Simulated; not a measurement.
# Bi_Zn in ZnO (P6_3mc), charge −1, part 2 of 2

One charge state (−1) of a substitutional impurity in ZnO (P6_3mc), run in a cell of 72 host atoms with 1 Zn taken out and 1 Bi put in.

Plane-wave PAW DFT, r2SCAN; relaxation and single points of a defect supercell at fixed charge in a uniform background.

So far: Set-up; Geometry, r2SCAN.

## (3) Single point

Level of this step: plane-wave PAW DFT, r2SCAN; single point of a charged defect supercell on the structure relaxed with r2SCAN; PAW set soft_1.

The relaxed structure is kept and the sampling changed to a 2×2×2 shifted mesh. This run also reports how far each state near the gap is spread, and the spin density at the nuclei.

The sampling is now a 2×2×2 shifted mesh.

Input file qm1_M2.point/input.yaml:

```yaml
crystal:
  checkpoint: "../qm1_M2.relax.run"
  host: checkpoint
total_charge: -1
basis:
  ecutwfc: 500
  xc_grid: 2
hamiltonian:
  xc: r2scan
  pseudopotentials: { kind: paw, paw: { folder: soft_1 } }
kpoints:
  mp_grid: { grid: [2, 2, 2], shift: [0.5, 0.5, 0.5] }
magnetization:
  spin_polarized: true
  initial_magnetization: 2
  spin_locking: { lock_magnetization: hard }
scf:
  occupations: { method: fermi_dirac, width: 0.01 }
  max_iter: 60
output:
  forces: true
  eigenvalues: true
  charged_corrections:
    epsilon: [5.3, 5.3, 5.34]
    static_epsilon: [10.07, 10.07, 10.93]
    defect_position: [0.444444, 0.555556, 0.500209]
  eigenstates: { localisation: true }
  populations: true
  efg: {}
  band_densities: [{ bands: [v1, v1] }, { bands: [c1, c1] }]
  write_density: true
  write_potential: true
  volumetric_format: npy
  elf: true
checkpoint:
  read: "../qm1_M2.relax.run"
  write: "../qm1_M2.point.run"
  compress: false
  write_wavefunctions: false
  write_every: 100000
```

On the command line:

```
$ dft run input.yaml --threads 4 --pin off --max-ram 15073MiB --backend cpu --events-out ev --progress --plain --runs-dir out
```

Numbers of over 12 decimals in the logs are rounded to 6 here.

The program printed:

```text
[...]
crystal.checkpoint: the structure is that of <dir>, a `relax` run, at its step 10: its result, under r2scan at a charge of -1 e; 72 atoms read, 0 with a starting moment; crystal.structure_sha256 for this input is
Bi: output.efg is read without spin–orbit coupling, which moves field gradients at and beside such atoms by some per cent and up to a factor of two; PAW files take it under magnetization.noncollinear and magnetization.spin_orbit
[...]
Crystal: 72 atoms, lattice volume = 850.248 Å³
Basis set: ecut = 500 eV, 21561 PW (Γ), exchange–correlation on 144×144×160 points (8 copies of the dense FFT grid, shifted against one another)
Bands: 399, of which v1, the nominal top of the filled ones, is band 326 counted from 1 (325 counted from 0)
Symmetry: 1 space group operations
[...]
k-points: 4 of 8 (time reversal used)
[...]
Stability of the state it starts from, as read at its close in the collinear treatment: not read, because the mixer in use, unlike msr1, does not test its closes by its own steps (another_mixer); its run was given moments
Starting moments: Σ|m| = 2 μB on 72 of 72 sites; this step starts from the density that it was given
[...]
SCF iter  12: F=-149291.626387 eV  HF=-149291.626387 eV  |F-HF|=6.81e-9  |Δ(HF+E_count)|=   1.82e-8  Δρ=9.03e-7 (↑9.03e-7 ↓8.82e-7)  dr2=1.87e-8  dr2_τ=1.36e-10  dr2_m=2.35e-10  M=2.000 μB ∫|m|=2.058 μB  ethr=7.14e-12  ⟨swp⟩=7.0  Hψ=15956  notcnv=0
SCF 1 converged in 12 iterations: F = -149291.626387 eV  dr2 = 1.87e-8
[...]
this state was not tested for a lower state beside it, because the mixer in use, unlike msr1, does not test its closes by its own steps (another_mixer; see scf.mixing.algorithm and scf.lower_state_search)
SCF converged after 12 iterations
Magnetization: 2.0000 μB (327.0000 up, 325.0000 down)
Absolute magnetization: 2.0821 μB (∫|ρ↑−ρ↓|, with the PAW one-centre terms)
[...]
Per-site moments (μB) at R_I (Å): [(0.00198536, 0.807835), (0.00186517, 0.806086), (0.012973, 0.809793), [... 69 left out ...]
Free energy (F): -149291.626387 eV
[...]
Internal energy: -149291.626387 eV  (E = F + TS)
E sigma→0 (E₀):  -149291.626387 eV
Fermi energy:    9.579996 (↑ 10.043882, ↓ 8.330832) eV
[...]
--- Forces (eV/Å), atoms counted from 1 ---
  atom   1  Zn     0.00631123    -0.00281157    -0.04084435
  atom   2  Zn     0.02219495     0.00110896    -0.00382463
  [... 3 atoms left out ...]
  atom   6  Zn    -0.01350671    -0.08403577    -0.00107317
  [... 4 atoms left out ...]
  atom  11  O      0.17200177    -0.00922992     0.18196850
  [... 2 atoms left out ...]
  atom  14  Zn    -0.03647845     0.03612383     0.02536326
  [... 15 atoms left out ...]
  atom  30  Zn     0.02991309    -0.01715172     0.02223689
  [... 4 atoms left out ...]
  atom  35  O     -0.04155866     0.01814630     0.01833566
  [... 2 atoms left out ...]
  atom  38  Bi    -0.17609649     0.02190248    -0.18510629
  [... 1 atom left out ...]
  atom  40  O      0.01724202     0.05380312    -0.14753118
  [... 2 atoms left out ...]
  atom  43  O      0.07123566    -0.08581992     0.21423253
  [... 2 atoms left out ...]
  atom  46  Zn    -0.04835439     0.02630684    -0.00476267
  [... 15 atoms left out ...]
  atom  62  Zn     0.03399902    -0.01577325     0.01006064
  [... 10 atoms left out ...]
  max |Σ_I F_I| component: 1.76e-2 eV/Å
--- PAW observables at the nuclei: V_zz in 10²¹ V/m², potentials from the cell's mean, atoms counted from 1 ---
  [... 10 lines on atoms farther from the defect left out ...]
  atom   6  Zn V_zz =    -1.499170   η = 0.4381   by run symmetry: allowed
            electrostatic potential = -3946.100271 V   contact ρ = 169866.975570 e/Å³   contact ρ_s (e/Å³): all electrons +0.793596, valence +0.796664
  [... 8 lines on atoms farther from the defect left out ...]
  atom  11  O  V_zz =    +1.069655   η = 0.7023   by run symmetry: allowed
[...]
atom  14  Zn V_zz =    -1.595147   η = 0.3055   by run symmetry: allowed
[...]
atom  30  Zn V_zz =    -1.883881   η = 0.7147   by run symmetry: allowed
[...]
atom  35  O  V_zz =    -3.282473   η = 0.0437   by run symmetry: allowed
[...]
atom  38  Bi V_zz =  -101.857943   η = 0.1234   by run symmetry: allowed
[...]
atom  40  O  V_zz =    -2.720211   η = 0.5961   by run symmetry: allowed
[...]
atom  43  O  V_zz =    +1.250914   η = 0.5545   by run symmetry: allowed
[...]
atom  46  Zn V_zz =    -1.837229   η = 0.4079   by run symmetry: allowed
[...]
atom  62  Zn V_zz =    -1.926440   η = 0.6133   by run symmetry: allowed
[...]
F Makov-Payne    = n/a  (the rows are of the electrons' constant alone; dft place-levels tells what screens the charge)
[...]
--- Band table (eV; the first three rows and the last of 8) ---
[...]
[... further k-points left out ...]
--- Löwdin populations: 72 sites ---
  site symbol       q [e]    m [muB]
     0     Zn     10.5320     0.0152
     1     Zn     10.5325     0.0162
  [... 3 atoms left out ...]
     5     Zn     10.5347     0.0189
  [... 4 atoms left out ...]
    10      O      7.1726     0.0621
  [... 2 atoms left out ...]
    13     Zn     10.5367     0.0208
  [... 15 atoms left out ...]
    29     Zn     10.5330     0.0162
  [... 4 atoms left out ...]
    34      O      7.2258     0.1216
  [... 2 atoms left out ...]
    37     Bi     14.2232     0.6734
  [... 1 atom left out ...]
    39      O      7.2111     0.0545
  [... 2 atoms left out ...]
    42      O      7.1692     0.0610
  [... 2 atoms left out ...]
    45     Zn     10.5373     0.0217
  [... 15 atoms left out ...]
    61     Zn     10.5337     0.0167
  [... 10 atoms left out ...]
  spilling = 0.009179 (of n_electrons = 652.000000)
--- Band densities, each state counted as filled ---
  window                                       electrons  max residual (eV)  cut levels
  bands: [v1, v1]                    1.000000 + 1.000000             1.8e-4           0
  bands: [c1, c1]                    1.000000 + 1.000000             2.2e-4           0
```

Elapsed: 11 min, on 4 threads of Arm Neoverse V1, shared host; peak memory 8.4 GiB.

The column dr2 measures how far the density is from self-consistency, as an energy; F and HF (Harris–Foulkes) agree once it is small.

Under r2SCAN at a 2×2×2 shifted mesh the largest force component on this structure is 0.21 eV/Å, so it isn't at rest in these settings.

From eigenstates.tsv, first k-point; energies on the run's zero. The participation number counts the atoms that a state is spread over, of 72; bands count from 0.

```csv
spin,band,energy (eV),occupation,participation,largest share on,share
down,319,6.826,1.00,54.8,O12,0.04
down,320,6.843,1.00,54.6,O39,0.04
down,321,6.856,1.00,53.9,O28,0.04
down,322,6.963,1.00,59.4,O28,0.03
down,323,7.062,1.00,55.3,O60,0.03
down,324,7.241,1.00,10.8,O40,0.19
down,325,9.848,0.00,58.8,Bi38,0.05
down,326,10.335,0.00,16.5,Bi38,0.20
down,327,10.612,0.00,32.8,Bi38,0.12
down,328,11.104,0.00,36.5,Bi38,0.11
down,329,11.176,0.00,49.2,Bi38,0.07
up,321,6.830,1.00,52.4,O15,0.04
up,322,6.934,1.00,58.0,O4,0.03
up,323,7.036,1.00,53.5,O60,0.03
up,324,7.075,1.00,13.5,O40,0.18
up,325,9.528,1.00,7.2,Bi38,0.33
up,326,9.733,1.00,42.3,Bi38,0.10
up,327,10.448,0.00,26.5,Bi38,0.15
up,328,10.902,0.00,52.4,Bi38,0.06
up,329,11.013,0.00,26.2,Bi38,0.14
up,330,11.128,0.00,60.7,Bi38,0.03
up,331,11.645,0.00,26.3,Bi38,0.15
```

Under r2SCAN at the first k-point of a 2×2×2 shifted mesh, the highest filled state is spin up, spread over 42 of 72 atoms, and the lowest empty one, 0.12 eV above it, is spin down, spread over 59 of 72 atoms.

Valence electrons by atom (Löwdin), nearest atoms first, with the excess over far atoms of the same element, which can also hold differences between inequivalent host sites (the log counts sites from 0):

```csv
atom,distance from the centre (Å),electrons,excess
Bi38,0.34,14.223,-
O11,2.19,7.173,-0.153
O43,2.22,7.169,-0.157
O35,2.22,7.226,-0.100
O40,2.66,7.211,-0.115
Zn62,3.22,10.534,0.000
Zn14,3.23,10.537,0.003
Zn30,3.23,10.533,-0.001
```

The largest moments in the atoms' spheres: O35 0.11, Bi38 0.10, O11 0.06, O43 0.06, O40 0.06, O48 0.03 μB.

Contact couplings A = (2/3) μ0 ge μB gN μN ρs / (2S h), for each element's most abundant magnetic isotope:

```csv
atom,isotope,distance from the centre (Å),contact spin density (e/Å³),A (MHz)
Bi38,209Bi,0.34,-10.4,-561.8
O35,17O,2.22,1.74,-78.0
O11,17O,2.19,0.873,-39.2
O48,17O,3.81,0.825,-37.1
O16,17O,3.81,0.776,-34.9
O43,17O,2.22,0.770,-34.6
O72,17O,3.77,0.707,-31.7
O19,17O,3.79,0.680,-30.6
O8,17O,3.77,0.665,-29.9
O64,17O,3.77,0.608,-27.3
```

Spin density in the ac plane at fractional y = 0.556, through the centre, with atoms of Zn and O and Bi within 0.45 Å of it.

Ten even steps from '0' (0.00 e/Å³) to '9' (0.11 e/Å³), each cell a mean:
```
000000000000000000000000000
000000000000000000000000000
000000000000000000000000000
000000000000000000000000000
000000000012110000000000000
000000000039961000000000000
002210000012220000001200000
002630000000000000013310000
001210012210012210001100000
000000135510025421000000000
000000246513326631000000000
001100124413436510000000000
000100001200123100000000000
000000000000011000000000000
000000000000000000000000000
000000000000000000000000000
000000000000000000000000000
000000000000000000000000000
001100000000000000001100000
001100000001110000001210000
000000000000000000000000000
000000000000000000000000000
000000000000000000000000000
000000000000000000000000000
```
Columns run along a (9.7 Å), rows up along c (10.4 Å). Atoms in or near the plane, at fractional coordinates: Zn at (0.11, 0.00), O at (0.11, 0.19), Zn at (0.11, 0.50), O at (0.11, 0.69), Zn at (0.44, 0.99), O at (0.44, 0.18), Bi at (0.44, 0.53), O at (0.44, 0.76), Zn at (0.78, 0.00), O at (0.78, 0.19), Zn at (0.78, 0.50), O at (0.78, 0.69).

ELF in the ac plane at fractional y = 0.556, through the centre, with atoms of Zn and O and Bi within 0.45 Å of it. It is the smooth field of the valence electrons, not physical close to the nuclei.

Ten even steps from '_' (0.00) to '@' (0.80), each cell a mean:
```
..________..==**++....______..--**++::..______..--**++
::..........==**++......__....--**++--..........==##**
::..........::--::..__......__..----::..........--++==
..__________........--++**==::__......__________......
....----::........--%%@@@@@@**..........::--::........
::**%%@@%%--......==@@##**@@##::....::**%%@@##--......
==@@%%##@@##::....==@@@@%%@@##::....==@@%%%%@@**::....
++@@##**@@%%::....::++####**--......**@@##**@@%%::....
==%%@@@@@@**....::::::----::::..__..==%%@@@@@@**::__..
..::----::....::++++++====++++++::__..::------::______
....____......--++++--....--**++::......____..........
....______....::--==--..::--++==::......______..::----
::..______..::::::--==========::----....______..--**++
--..........--==--::--====--::::++++::..........++##**
::..........--==--............::====--..........--++==
..__________......____________..::::..__________......
....----::............::::::............::--::........
::**%%@@##--........++%%%%##--........++%%%%##==......
==@@%%%%@@**::....--@@@@%%@@**::....--%%@@%%@@##::....
**@@##**@@%%::....++@@##++@@%%--....==@@%%++@@%%--....
==%%@@@@@@**::__..==%%@@@@@@##::__..--##@@@@@@##::__..
..::------::______..--++++==::..____..::--==--::..____
....____................................____..........
..________..::==::....______....----....______....--::
```
Columns run along a (9.7 Å), rows up along c (10.4 Å). Atoms in or near the plane, at fractional coordinates: Zn at (0.11, 0.00), O at (0.11, 0.19), Zn at (0.11, 0.50), O at (0.11, 0.69), Zn at (0.44, 0.99), O at (0.44, 0.18), Bi at (0.44, 0.53), O at (0.44, 0.76), Zn at (0.78, 0.00), O at (0.78, 0.19), Zn at (0.78, 0.50), O at (0.78, 0.69).

ELF of down spins in the ac plane at fractional y = 0.556, through the centre, with atoms of Zn and O and Bi within 0.45 Å of it. It is the smooth field of the valence electrons, not physical close to the nuclei.

Values, 13 rows by 16 columns, each cell a mean:
```
0.15 0.07 0.08 0.23 0.51 0.22 0.07 0.04 0.11 0.41 0.41 0.12 0.06 0.09 0.32 0.50
0.13 0.08 0.08 0.14 0.22 0.11 0.17 0.21 0.11 0.18 0.21 0.09 0.09 0.08 0.24 0.32
0.13 0.33 0.31 0.13 0.13 0.26 0.72 0.72 0.53 0.13 0.12 0.20 0.34 0.22 0.11 0.13
0.49 0.69 0.72 0.39 0.11 0.31 0.72 0.67 0.58 0.14 0.17 0.66 0.65 0.71 0.20 0.12
0.48 0.69 0.70 0.40 0.08 0.17 0.31 0.34 0.23 0.08 0.19 0.64 0.68 0.68 0.22 0.08
0.12 0.13 0.13 0.12 0.10 0.37 0.29 0.26 0.40 0.15 0.08 0.15 0.13 0.14 0.09 0.07
0.13 0.02 0.03 0.14 0.22 0.28 0.28 0.27 0.33 0.22 0.20 0.09 0.01 0.07 0.24 0.39
0.19 0.11 0.11 0.22 0.42 0.22 0.24 0.28 0.17 0.37 0.40 0.14 0.11 0.11 0.35 0.51
0.08 0.08 0.07 0.09 0.16 0.10 0.06 0.07 0.07 0.15 0.15 0.07 0.08 0.07 0.12 0.15
0.30 0.66 0.62 0.23 0.14 0.16 0.53 0.63 0.35 0.14 0.13 0.40 0.66 0.54 0.16 0.14
0.59 0.64 0.70 0.44 0.11 0.33 0.73 0.60 0.66 0.15 0.16 0.69 0.59 0.75 0.31 0.10
0.27 0.45 0.43 0.20 0.05 0.18 0.48 0.54 0.37 0.08 0.08 0.33 0.47 0.42 0.15 0.05
0.12 0.03 0.05 0.13 0.22 0.12 0.08 0.04 0.11 0.17 0.17 0.10 0.02 0.07 0.13 0.16
```
Columns run along a (9.7 Å), rows up along c (10.4 Å). Atoms in or near the plane, at fractional coordinates: Zn at (0.11, 0.00), O at (0.11, 0.19), Zn at (0.11, 0.50), O at (0.11, 0.69), Zn at (0.44, 0.99), O at (0.44, 0.18), Bi at (0.44, 0.53), O at (0.44, 0.76), Zn at (0.78, 0.00), O at (0.78, 0.19), Zn at (0.78, 0.50), O at (0.78, 0.69).

## (4) Results

```yaml
charge: −1
total_moment: 2.00 μB, locked in the input
energy_over_the_lowest_state_of_this_charge_uncorrected: 0.56 eV
energy_gained_in_the_first_finished_relaxation_of_this_state_as_set_up: 4.41 eV, from the randomly displaced start
largest_displacement_from_the_ideal_sites: 0.68 Å
neighbours_of_bi38: O 2.26, O 2.28, O 2.36, O 2.48, Zn 3.09, Zn 3.11, Zn 3.13, Zn 3.14 Å
move_of_bi38_off_its_site: 0.34 Å
highest_filled_state_at_the_first_k_point: spin up, spread over 42 of 72 atoms
lowest_empty_state_at_the_first_k_point: 0.12 eV above it, spin down, spread over 59 of 72 atoms
```

At charge −1 the cell relaxes by 4.41 eV from its start (a figure that depends in part on that start) in its first finished relaxation; after the last one (r2SCAN) atoms stand up to 0.68 Å from the ideal sites; at the first k-point the highest filled state is spread over 42 of 72 atoms and the lowest empty one lies 0.12 eV above it. Another run of this charge, with another spin or start, lies 0.56 eV lower under r2SCAN at a 2×2×2 shifted mesh, so this is not the ground state. The energy fell by 4.411 eV from the randomly displaced start; against the sites as typed, O40 ends farthest off, by 0.68 Å, once the mean shift is taken out. Keep in mind: r2SCAN makes the gap too small and tends to spread out bound carriers; spin–orbit coupling, which can matter with heavy atoms, is left out; force components of up to 0.21 eV/Å remain in a run at the final settings.

[Logs are printed without paths, hosts, clocks, repeated set-up lines and the standing remarks that a program may print on its own settings, such as how far it seeks lower states.]

[Hosts, paths, dates, database ids (printed as entryN), source tags and the programs' standing remarks are cut or masked in the printed files.]

[A defect's name tells the site on which it was built; relaxed atoms can leave that site.]

[For some hosts the program warned that the k-mesh of the response run may be too coarse for force constants and the static dielectric constant; such warnings are not shown here.]
